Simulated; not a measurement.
G0W0 rungs for SnS2 (I-42d).

```xyz
6
Lattice="-2.9632 2.9632 4.9111 2.9632 -2.9632 4.9111 2.9632 2.9632 -4.9111" Properties=species:S:1:pos:R:3 pbc="T T T"
Sn    0.0000    2.9632    2.4556
Sn    0.0000    0.0000    0.0000
S     1.5128    1.4816    6.1389
S     4.4449    1.4504   -1.2278
S     1.4504    1.4816    1.2278
S    -1.4816    1.5128    3.6833
```

The cell and positions are those that the Materials Project relaxed with its own functionals (PBE, PBE+U or r2SCAN), kept fixed. This is not the form that SnS2 usually takes at ambient conditions.

Runs so far (start LDA, PAW set soft_1 files, 4×4×4 mesh). Times are wall times on 1 × NVIDIA H100 80GB HBM3 (shared by 6 runs) with 2 threads of AMD EPYC 7R13 (Zen 3), shared host, good to a factor of about two.

```tsv
bands summed	cutoff (eV)	gap on the mesh (eV)	time
194	57	2.899	20 s
502	114	2.947	50 s
```

Q: What should the next rung give, with 1051 bands and screening to 190 eV, and where is the limit?

The error falls about as one over the bands when the cutoff rises with them. A line through the two highest rungs given predicts 2.962 eV; the run gave 2.954 eV, a miss of 0.008 eV, so the law fails here: the steps don't follow it yet. The two highest rungs put the limit near 2.960 eV, the pair below near 2.977 eV; neither can be trusted until a further rung is run.

Gaps are over the mesh's points; an edge off the mesh would be missed. Limits: not at the basis limit; no spin-orbit coupling.

[Paths, hosts, dates, memory and timing lines, banners, echoed tables and standing remarks are left out of the program output.]

[Logs are printed without paths, hosts, clocks, repeated set-up lines and the standing remarks that a program may print on its own settings, such as how far it seeks lower states.]

[Runs of the session that timed out or met a known fault of the program may be left out.]

[Cells called generated may have been cut or substituted from an entry of the Crystallography Open Database or the Materials Project.]

[Hosts, paths, dates, database ids (printed as entryN), source tags and the programs' standing remarks are cut or masked in the printed files.]
